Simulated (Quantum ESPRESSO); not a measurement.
# RbH: band edges, effective masses and transport, part 3 of 5

How do electrons and holes move in RbH? Find the band edges, their curvature and the transport coefficients against doping.

Quantum ESPRESSO 7.5; DFT LDA, scalar-relativistic, plane waves, PseudoDojo norm-conserving pseudopotentials.

So far, gap on the ground-state mesh (eV): step 2 (a first look on a coarse mesh) 2.54; step 3 (relaxing cell and atoms, occupations fixed, SCF threshold …) 2.43. The relaxed cell has a = 5.786 Å (conventional setting).

The database entry behind the starting cell differs from later determinations by our own check (0.1 to 0.3 % short, probably kX units), so it need not match the best structure at ambient conditions.

## Step 4: Ground state

The self-consistent density of the unstrained cell, on which its band runs build.

Contents of scf.in:

```
&CONTROL
  calculation = 'scf'
  prefix      = 'x'
  outdir      = './tmp'
  pseudo_dir  = './pseudo'
  tprnfor     = .true.
  tstress     = .true.
/
&SYSTEM
  ibrav       = 0
  nat         = 2
  ntyp        = 2
  ecutwfc     = 74.0
  occupations = 'fixed'
  nbnd        = 7
/
&ELECTRONS
  conv_thr         = 1.0d-12
  mixing_beta      = 0.7
  electron_maxstep = 100
/
ATOMIC_SPECIES
 Rb     85.4678  Rb.upf
 H       1.0080  H.upf
CELL_PARAMETERS angstrom
     0.000000000    2.892979082    2.892979082
     2.892979082    0.000000000    2.892979082
     2.892979082    2.892979082    0.000000000
ATOMIC_POSITIONS crystal
 Rb     0.000000000   0.000000000   0.000000000
 H      0.500000000   0.500000000   0.500000000
K_POINTS automatic
 6 6 6 0 0 0
```

Command:

```sh
> OMP_NUM_THREADS=1 mpirun -n 4 pw.x -nk 4 -in scf.in > scf.out
```

The program printed:

```text
[banner, memory and clock lines left out]
Program PWSCF v.7.5

     Message from routine setup:
     using ibrav=0 with symmetry is DISCOURAGED, use correct ibrav instead

     G-vector sticks info

     bravais-lattice index     =            0
     lattice parameter (alat)  =       7.7314  a.u.
     unit-cell volume          =     326.7853 (a.u.)^3
     number of atoms/cell      =            2
     number of atomic types    =            2
     number of electrons       =        10.00
     number of Kohn-Sham states=            7
     kinetic-energy cutoff     =      74.0000  Ry
     charge density cutoff     =     296.0000  Ry
     scf convergence threshold =      1.0E-12
     mixing beta               =       0.7000
     number of iterations used =            8  plain     mixing
     Exchange-correlation= SLA  PW   NOGX NOGC
                           (   1   4   0   0   0   0   0)

     celldm(1)=   7.731418  celldm(2)=   0.000000  celldm(3)=   0.000000
     celldm(4)=   0.000000  celldm(5)=   0.000000  celldm(6)=   0.000000

     crystal axes: (cart. coord. in units of alat)
               a(1) = (   0.000000   0.707107   0.707107 )
               a(2) = (   0.707107   0.000000   0.707107 )
               a(3) = (   0.707107   0.707107   0.000000 )

     reciprocal axes: (cart. coord. in units 2 pi/alat)
               b(1) = ( -0.707107  0.707107  0.707107 )
               b(2) = (  0.707107 -0.707107  0.707107 )
               b(3) = (  0.707107  0.707107 -0.707107 )

     PseudoPot. # 1 for Rb read from file:
     ./pseudo/Rb.upf
     Pseudo is Norm-conserving + core correction, Zval =  9.0
     Using radial grid of 2226 points,  6 beta functions with:
                l(1) =   0
                l(2) =   0
                l(3) =   1
                l(4) =   1
                l(5) =   2
                l(6) =   2

     PseudoPot. # 2 for H  read from file:
     ./pseudo/H.upf
     Pseudo is Norm-conserving, Zval =  1.0
     Using radial grid of 1180 points,  3 beta functions with:
                l(1) =   0
                l(2) =   0
                l(3) =   1

     atomic species   valence    mass     pseudopotential
     Rb                9.00    85.46780     Rb( 1.00)
     H                 1.00     1.00800     H ( 1.00)

     48 Sym. Ops., with inversion, found

   Cartesian axes

     site n.     atom                  positions (alat units)
         1        Rb     tau(   1) = (   0.0000000   0.0000000   0.0000000  )
         2        H      tau(   2) = (   0.7071068   0.7071068   0.7071068  )

     number of k points=    16
                       cart. coord. in units 2pi/alat
        k(    1) = (   0.0000000   0.0000000   0.0000000), wk =   0.0092593
        k(    2) = (   0.1178511   0.1178511  -0.1178511), wk =   0.0740741
        k(    3) = (   0.2357023   0.2357023  -0.2357023), wk =   0.0740741
        k(    4) = (  -0.3535534  -0.3535534   0.3535534), wk =   0.0370370
        k(    5) = (   0.2357023   0.0000000  -0.0000000), wk =   0.0555556
        k(    6) = (   0.3535534   0.1178511  -0.1178511), wk =   0.2222222
        k(    7) = (  -0.2357023  -0.4714045   0.4714045), wk =   0.2222222
        k(    8) = (  -0.1178511  -0.3535534   0.3535534), wk =   0.2222222
        k(    9) = (   0.0000000  -0.2357023   0.2357023), wk =   0.1111111
        k(   10) = (   0.4714045   0.0000000  -0.0000000), wk =   0.0555556
        k(   11) = (  -0.1178511  -0.5892557   0.5892557), wk =   0.2222222
        k(   12) = (  -0.0000000  -0.4714045   0.4714045), wk =   0.1111111
        k(   13) = (  -0.7071068   0.0000000   0.0000000), wk =   0.0277778
        k(   14) = (  -0.2357023  -0.4714045   0.7071068), wk =   0.2222222
        k(   15) = (  -0.1178511  -0.3535534   0.5892557), wk =   0.2222222
        k(   16) = (  -0.7071068   0.2357023   0.0000000), wk =   0.1111111

     Dense  grid:    27989 G-vectors     FFT dimensions: (  45,  45,  45)

     Initial potential from superposition of free atoms

     starting charge       9.9799, renormalised to      10.0000
     Starting wfcs are    6 randomized atomic wfcs +    1 random wfcs

     per-process dynamical memory:    21.7 Mb

     Self-consistent Calculation

     iteration #  1     ecut=    74.00 Ry     beta= 0.70
     Davidson diagonalization with overlap
     ethr =  1.00E-02,  avg # of iterations =  4.4

     total energy              =     -55.35722592 Ry
     estimated scf accuracy    <       0.14626341 Ry

     iteration #  2     ecut=    74.00 Ry     beta= 0.70
     Davidson diagonalization with overlap
     ethr =  1.46E-03,  avg # of iterations =  2.7

     total energy              =     -55.39274256 Ry
     estimated scf accuracy    <       0.00818871 Ry

     iteration #  3     ecut=    74.00 Ry     beta= 0.70
     Davidson diagonalization with overlap
     ethr =  8.19E-05,  avg # of iterations =  3.2

     total energy              =     -55.39416469 Ry
     estimated scf accuracy    <       0.00022356 Ry

     iteration #  4     ecut=    74.00 Ry     beta= 0.70
     Davidson diagonalization with overlap
     ethr =  2.24E-06,  avg # of iterations =  5.2

     total energy              =     -55.39423044 Ry
     estimated scf accuracy    <       0.00001577 Ry

     iteration #  5     ecut=    74.00 Ry     beta= 0.70
     Davidson diagonalization with overlap
     ethr =  1.58E-07,  avg # of iterations =  2.0

     total energy              =     -55.39423348 Ry
     estimated scf accuracy    <       0.00000009 Ry

     iteration #  6     ecut=    74.00 Ry     beta= 0.70
     Davidson diagonalization with overlap
     ethr =  8.53E-10,  avg # of iterations =  4.2

     total energy              =     -55.39423359 Ry
     estimated scf accuracy    <       0.00000002 Ry

     iteration #  7     ecut=    74.00 Ry     beta= 0.70
     Davidson diagonalization with overlap
     ethr =  2.05E-10,  avg # of iterations =  2.1

     total energy              =     -55.39423360 Ry
     estimated scf accuracy    <          1.4E-09 Ry

     iteration #  8     ecut=    74.00 Ry     beta= 0.70
     Davidson diagonalization with overlap
     ethr =  1.45E-11,  avg # of iterations =  2.2

     total energy              =     -55.39423360 Ry
     estimated scf accuracy    <          1.8E-10 Ry

     iteration #  9     ecut=    74.00 Ry     beta= 0.70
     Davidson diagonalization with overlap
     ethr =  1.75E-12,  avg # of iterations =  2.6

     total energy              =     -55.39423360 Ry
     estimated scf accuracy    <          3.1E-12 Ry

     iteration # 10     ecut=    74.00 Ry     beta= 0.70
     Davidson diagonalization with overlap
     ethr =  1.00E-13,  avg # of iterations =  3.1

     End of self-consistent calculation

          k = 0.0000 0.0000 0.0000 (  3527 PWs)   bands (ev):

   -23.1904  -6.9877  -6.9877  -6.9877   0.6399   9.6061  10.0735

          k = 0.1179 0.1179-0.1179 (  3545 PWs)   bands (ev):

   -23.1738  -7.1972  -7.0085  -7.0085   1.1190   8.3370   9.8706

          k = 0.2357 0.2357-0.2357 (  3500 PWs)   bands (ev):

   -23.1404  -7.5746  -7.0495  -7.0495   2.2016   6.3965   9.2893

          k =-0.3536-0.3536 0.3536 (  3498 PWs)   bands (ev):

   -23.1235  -7.7470  -7.0697  -7.0697   2.9567   5.3825   8.9879

          k = 0.2357 0.0000-0.0000 (  3539 PWs)   bands (ev):

   -23.1684  -7.1913  -7.0493  -7.0493   1.2209   8.5980   8.6210

          k = 0.3536 0.1179-0.1179 (  3516 PWs)   bands (ev):

   -23.1407  -7.4610  -7.1034  -7.1000   1.9298   7.1501   8.2231

          k =-0.2357-0.4714 0.4714 (  3521 PWs)   bands (ev):

   -23.1183  -7.6619  -7.1791  -7.1104   2.6508   6.0370   8.3783

          k =-0.1179-0.3536 0.3536 (  3521 PWs)   bands (ev):

   -23.1238  -7.6117  -7.2044  -7.0705   2.5553   6.2267   8.2147

          k = 0.0000-0.2357 0.2357 (  3513 PWs)   bands (ev):

   -23.1517  -7.3831  -7.1227  -7.0194   1.7391   7.5922   8.1647

          k = 0.4714 0.0000-0.0000 (  3519 PWs)   bands (ev):

   -23.1243  -7.5099  -7.1700  -7.1700   1.8995   7.4246   7.7312

          k =-0.1179-0.5893 0.5893 (  3497 PWs)   bands (ev):

   -23.1077  -7.5798  -7.2849  -7.1901   2.1190   7.1045   7.9597

          k =-0.0000-0.4714 0.4714 (  3498 PWs)   bands (ev):

   -23.1074  -7.4907  -7.4494  -7.1411   2.4784   6.7667   7.8623

          k =-0.7071 0.0000 0.0000 (  3490 PWs)   bands (ev):

   -23.1023  -7.6352  -7.2290  -7.2290   1.8721   6.9978   8.4283

          k =-0.2357-0.4714 0.7071 (  3503 PWs)   bands (ev):

   -23.1185  -7.5412  -7.2655  -7.1360   2.3020   7.0738   7.5635

          k =-0.1179-0.3536 0.5893 (  3518 PWs)   bands (ev):

   -23.1074  -7.5530  -7.3498  -7.1788   2.4792   6.8117   7.8753

          k =-0.7071 0.2357 0.0000 (  3496 PWs)   bands (ev):

   -23.1021  -7.5380  -7.3351  -7.2562   2.2058   7.3112   8.0140

     highest occupied, lowest unoccupied level (ev):     2.9567    5.3825

!    total energy              =     -55.39423360 Ry
     estimated scf accuracy    <          9.9E-13 Ry

     The total energy is the sum of the following terms:
     one-electron contribution =     -14.04195397 Ry
     hartree contribution      =       9.55805971 Ry
     xc contribution           =     -14.73159804 Ry
     ewald contribution        =     -36.17874130 Ry

     convergence has been achieved in  10 iterations

     Forces acting on atoms (cartesian axes, Ry/au):

     atom    1 type  1   force =     0.00000000   -0.00000000   -0.00000000
     atom    2 type  2   force =    -0.00000000    0.00000000    0.00000000

     Total force =     0.000000     Total SCF correction =     0.000000

     Computing stress (Cartesian axis) and pressure

          total   stress  (Ry/bohr**3)                   (kbar)     P=       -0.03
  -0.00000019  -0.00000000  -0.00000000           -0.03       -0.00       -0.00
  -0.00000000  -0.00000019  -0.00000000           -0.00       -0.03       -0.00
  -0.00000000  -0.00000000  -0.00000019           -0.00       -0.00       -0.03

     XML data file, charge density, pseudopotentials, collected wavefunctions
```

Run time: 3.1 s. Hardware: 4 MPI ranks of Arm Neoverse V1, shared host; peak memory 0.08 GiB; 12 s of CPU time.

At this level the gap is 2.43 eV on the k-mesh of the self-consistent run, which can miss the band edges.

## Step 5: Band mesh and path

A mesh of 20×20×20 points at fixed density shows where the extrema lie and feeds the interpolation.

Contents of nscf.in:

```
&CONTROL
  verbosity = 'high'
  calculation = 'nscf'
  prefix      = 'x'
  outdir      = './tmp'
  pseudo_dir  = './pseudo'
/
&SYSTEM
  nbnd = 13
  ibrav       = 0
  nat         = 2
  ntyp        = 2
  ecutwfc     = 74.0
  occupations = 'fixed'
/
&ELECTRONS
  diago_full_acc = .true.
  diago_thr_init = 1.0d-9
  conv_thr         = 1.0d-12
  mixing_beta      = 0.7
  electron_maxstep = 100
/
ATOMIC_SPECIES
 Rb     85.4678  Rb.upf
 H       1.0080  H.upf
CELL_PARAMETERS angstrom
     0.000000000    2.892979082    2.892979082
     2.892979082    0.000000000    2.892979082
     2.892979082    2.892979082    0.000000000
ATOMIC_POSITIONS crystal
 Rb     0.000000000   0.000000000   0.000000000
 H      0.500000000   0.500000000   0.500000000
K_POINTS automatic
 20 20 20 0 0 0
```

Command:

```sh
> OMP_NUM_THREADS=1 mpirun -n 4 pw.x -nk 4 -in nscf.in > nscf.out
```

The program printed:

```text
[banner, memory and clock lines left out]
Program PWSCF v.7.5

     Atomic positions and unit cell read from directory:
     ./tmp/x.save/

     Message from routine setup:
     using ibrav=0 with symmetry is DISCOURAGED, use correct ibrav instead

     G-vector sticks info

     bravais-lattice index     =            0
     lattice parameter (alat)  =       7.7314  a.u.
     unit-cell volume          =     326.7853 (a.u.)^3
     number of atoms/cell      =            2
     number of atomic types    =            2
     number of electrons       =        10.00
     number of Kohn-Sham states=           13
     kinetic-energy cutoff     =      74.0000  Ry
     charge density cutoff     =     296.0000  Ry
     Exchange-correlation= SLA  PW   NOGX NOGC
                           (   1   4   0   0   0   0   0)

     celldm(1)=   7.731418  celldm(2)=   0.000000  celldm(3)=   0.000000
     celldm(4)=   0.000000  celldm(5)=   0.000000  celldm(6)=   0.000000

     crystal axes: (cart. coord. in units of alat)
               a(1) = (   0.000000   0.707107   0.707107 )
               a(2) = (   0.707107   0.000000   0.707107 )
               a(3) = (   0.707107   0.707107   0.000000 )

     reciprocal axes: (cart. coord. in units 2 pi/alat)
               b(1) = ( -0.707107  0.707107  0.707107 )
               b(2) = (  0.707107 -0.707107  0.707107 )
               b(3) = (  0.707107  0.707107 -0.707107 )

     PseudoPot. # 1 for Rb read from file:
     ./pseudo/Rb.upf
     Pseudo is Norm-conserving + core correction, Zval =  9.0
     Using radial grid of 2226 points,  6 beta functions with:
                l(1) =   0
                l(2) =   0
                l(3) =   1
                l(4) =   1
                l(5) =   2
                l(6) =   2

     PseudoPot. # 2 for H  read from file:
     ./pseudo/H.upf
     Pseudo is Norm-conserving, Zval =  1.0
     Using radial grid of 1180 points,  3 beta functions with:
                l(1) =   0
                l(2) =   0
                l(3) =   1

     atomic species   valence    mass     pseudopotential
     Rb                9.00    85.46780     Rb( 1.00)
     H                 1.00     1.00800     H ( 1.00)

     48 Sym. Ops., with inversion, found

   Cartesian axes

     site n.     atom                  positions (alat units)
         1        Rb     tau(   1) = (   0.0000000   0.0000000   0.0000000  )
         2        H      tau(   2) = (   0.7071068   0.7071068   0.7071068  )

   Crystallographic axes

     site n.     atom                  positions (cryst. coord.)
         1        Rb     tau(   1) = (  0.0000000  0.0000000  0.0000000  )
         2        H      tau(   2) = (  0.5000000  0.5000000  0.5000000  )

     number of k points=   256
                       cart. coord. in units 2pi/alat
        k(    1) = (   0.0000000   0.0000000   0.0000000), wk =   0.0002500
        k(    2) = (   0.0353553   0.0353553  -0.0353553), wk =   0.0020000
        k(    3) = (   0.0707107   0.0707107  -0.0707107), wk =   0.0020000
        k(    4) = (   0.1060660   0.1060660  -0.1060660), wk =   0.0020000
        k(    5) = (   0.1414214   0.1414214  -0.1414214), wk =   0.0020000
        k(    6) = (   0.1767767   0.1767767  -0.1767767), wk =   0.0020000
        [...]

                       cryst. coord.
        k(    1) = (   0.0000000   0.0000000   0.0000000), wk =   0.0002500
        k(    2) = (  -0.0000000  -0.0000000   0.0500000), wk =   0.0020000
        k(    3) = (  -0.0000000  -0.0000000   0.1000000), wk =   0.0020000
        k(    4) = (   0.0000000   0.0000000   0.1500000), wk =   0.0020000
        k(    5) = (  -0.0000000  -0.0000000   0.2000000), wk =   0.0020000
        k(    6) = (   0.0000000   0.0000000   0.2500000), wk =   0.0020000
        [...]

     Dense  grid:    27989 G-vectors     FFT dimensions: (  45,  45,  45)

     Dynamical RAM for                 wfc:       0.70 MB

     Dynamical RAM for     wfc (w. buffer):       0.70 MB

     Dynamical RAM for           str. fact:       0.85 MB

     Dynamical RAM for           local pot:       0.00 MB

     Dynamical RAM for          nlocal pot:       1.23 MB

     Dynamical RAM for                qrad:       2.76 MB

     Dynamical RAM for          rho,v,vnew:       3.37 MB

     Dynamical RAM for           G-vectors:       1.82 MB

     Dynamical RAM for          h,s,v(r/c):       0.03 MB

     Dynamical RAM for          <psi|beta>:       0.00 MB

     Dynamical RAM for                 psi:       1.39 MB

     Dynamical RAM for                hpsi:       1.39 MB

     Dynamical RAM for      wfcinit/wfcrot:       1.40 MB

     The potential is recalculated from file :
     ./tmp/x.save/charge-density

     Starting wfcs are    6 randomized atomic wfcs +    7 random wfcs

     Band Structure Calculation
     Davidson diagonalization with overlap

     Computing kpt #:     1  of    64 on this pool

     Computing kpt #:     2  of    64 on this pool

     Computing kpt #:     3  of    64 on this pool

     Computing kpt #:     4  of    64 on this pool

     Computing kpt #:     5  of    64 on this pool

     Computing kpt #:     6  of    64 on this pool

     Computing kpt #:     7  of    64 on this pool

     Computing kpt #:     8  of    64 on this pool

     Computing kpt #:     9  of    64 on this pool

     Computing kpt #:    10  of    64 on this pool

     Computing kpt #:    11  of    64 on this pool

     Computing kpt #:    12  of    64 on this pool

     Computing kpt #:    13  of    64 on this pool

     Computing kpt #:    14  of    64 on this pool

     Computing kpt #:    15  of    64 on this pool

     Computing kpt #:    16  of    64 on this pool

[...]
Computing kpt #:    57  of    64 on this pool

     Computing kpt #:    58  of    64 on this pool

     Computing kpt #:    59  of    64 on this pool

     Computing kpt #:    60  of    64 on this pool

     Computing kpt #:    61  of    64 on this pool

     Computing kpt #:    62  of    64 on this pool

     Computing kpt #:    63  of    64 on this pool

     Computing kpt #:    64  of    64 on this pool

     ethr =  1.00E-09,  avg # of iterations = 33.9

     End of band structure calculation

          k = 0.0000 0.0000 0.0000 (  3527 PWs)   bands (ev):

   -23.1904  -6.9877  -6.9877  -6.9877   0.6399   9.6061   9.6061   9.6061
    10.0735  11.6960  11.6960  13.7765  14.7755

          k = 0.0354 0.0354-0.0354 (  3509 PWs)   bands (ev):

   -23.1888  -7.0089  -6.9897  -6.9897   0.6861   9.4852   9.6303   9.6303
    10.0003  11.6032  11.6032  13.9311  14.9519

          k = 0.0707 0.0707-0.0707 (  3548 PWs)   bands (ev):

   -23.1841  -7.0697  -6.9957  -6.9957   0.8208   9.0978   9.6904   9.6904
     9.9062  11.3964  11.3964  14.3261  15.4202

          k = 0.1061 0.1061-0.1061 (  3539 PWs)   bands (ev):

   -23.1768  -7.1616  -7.0049  -7.0049   1.0334   8.5390   9.7423   9.7423
     9.8696  11.2168  11.2168  14.8776  16.0777

     [... levels at further points cut ...]
          k =-0.7071 0.3536 0.0000 (  3504 PWs)   bands (ev):

   -23.1020  -7.4380  -7.4380  -7.2651   2.3307   7.6467   7.6467   9.0731
    13.2862  13.2862  13.4621  13.9316  13.9753

     highest occupied, lowest unoccupied level (ev):     2.9567    5.3825

     XML data file, pseudopotentials, collected wavefunctions
```

The job ended after 41 s (4 MPI ranks; peak memory 0.08 GiB).

Numbers from this step:

- gap on the band mesh: 2.426 eV

(Part 3 of 5 ends here.)

[Launcher and loader lines and one remark on files are left out of these logs.]

[Logs are printed without paths, hosts, clocks, repeated set-up lines and the standing remarks that a program may print on its own settings, such as how far it seeks lower states.]

[Hosts, paths, dates, database ids (printed as entryN), source tags and the programs' standing remarks are cut or masked in the printed files.]
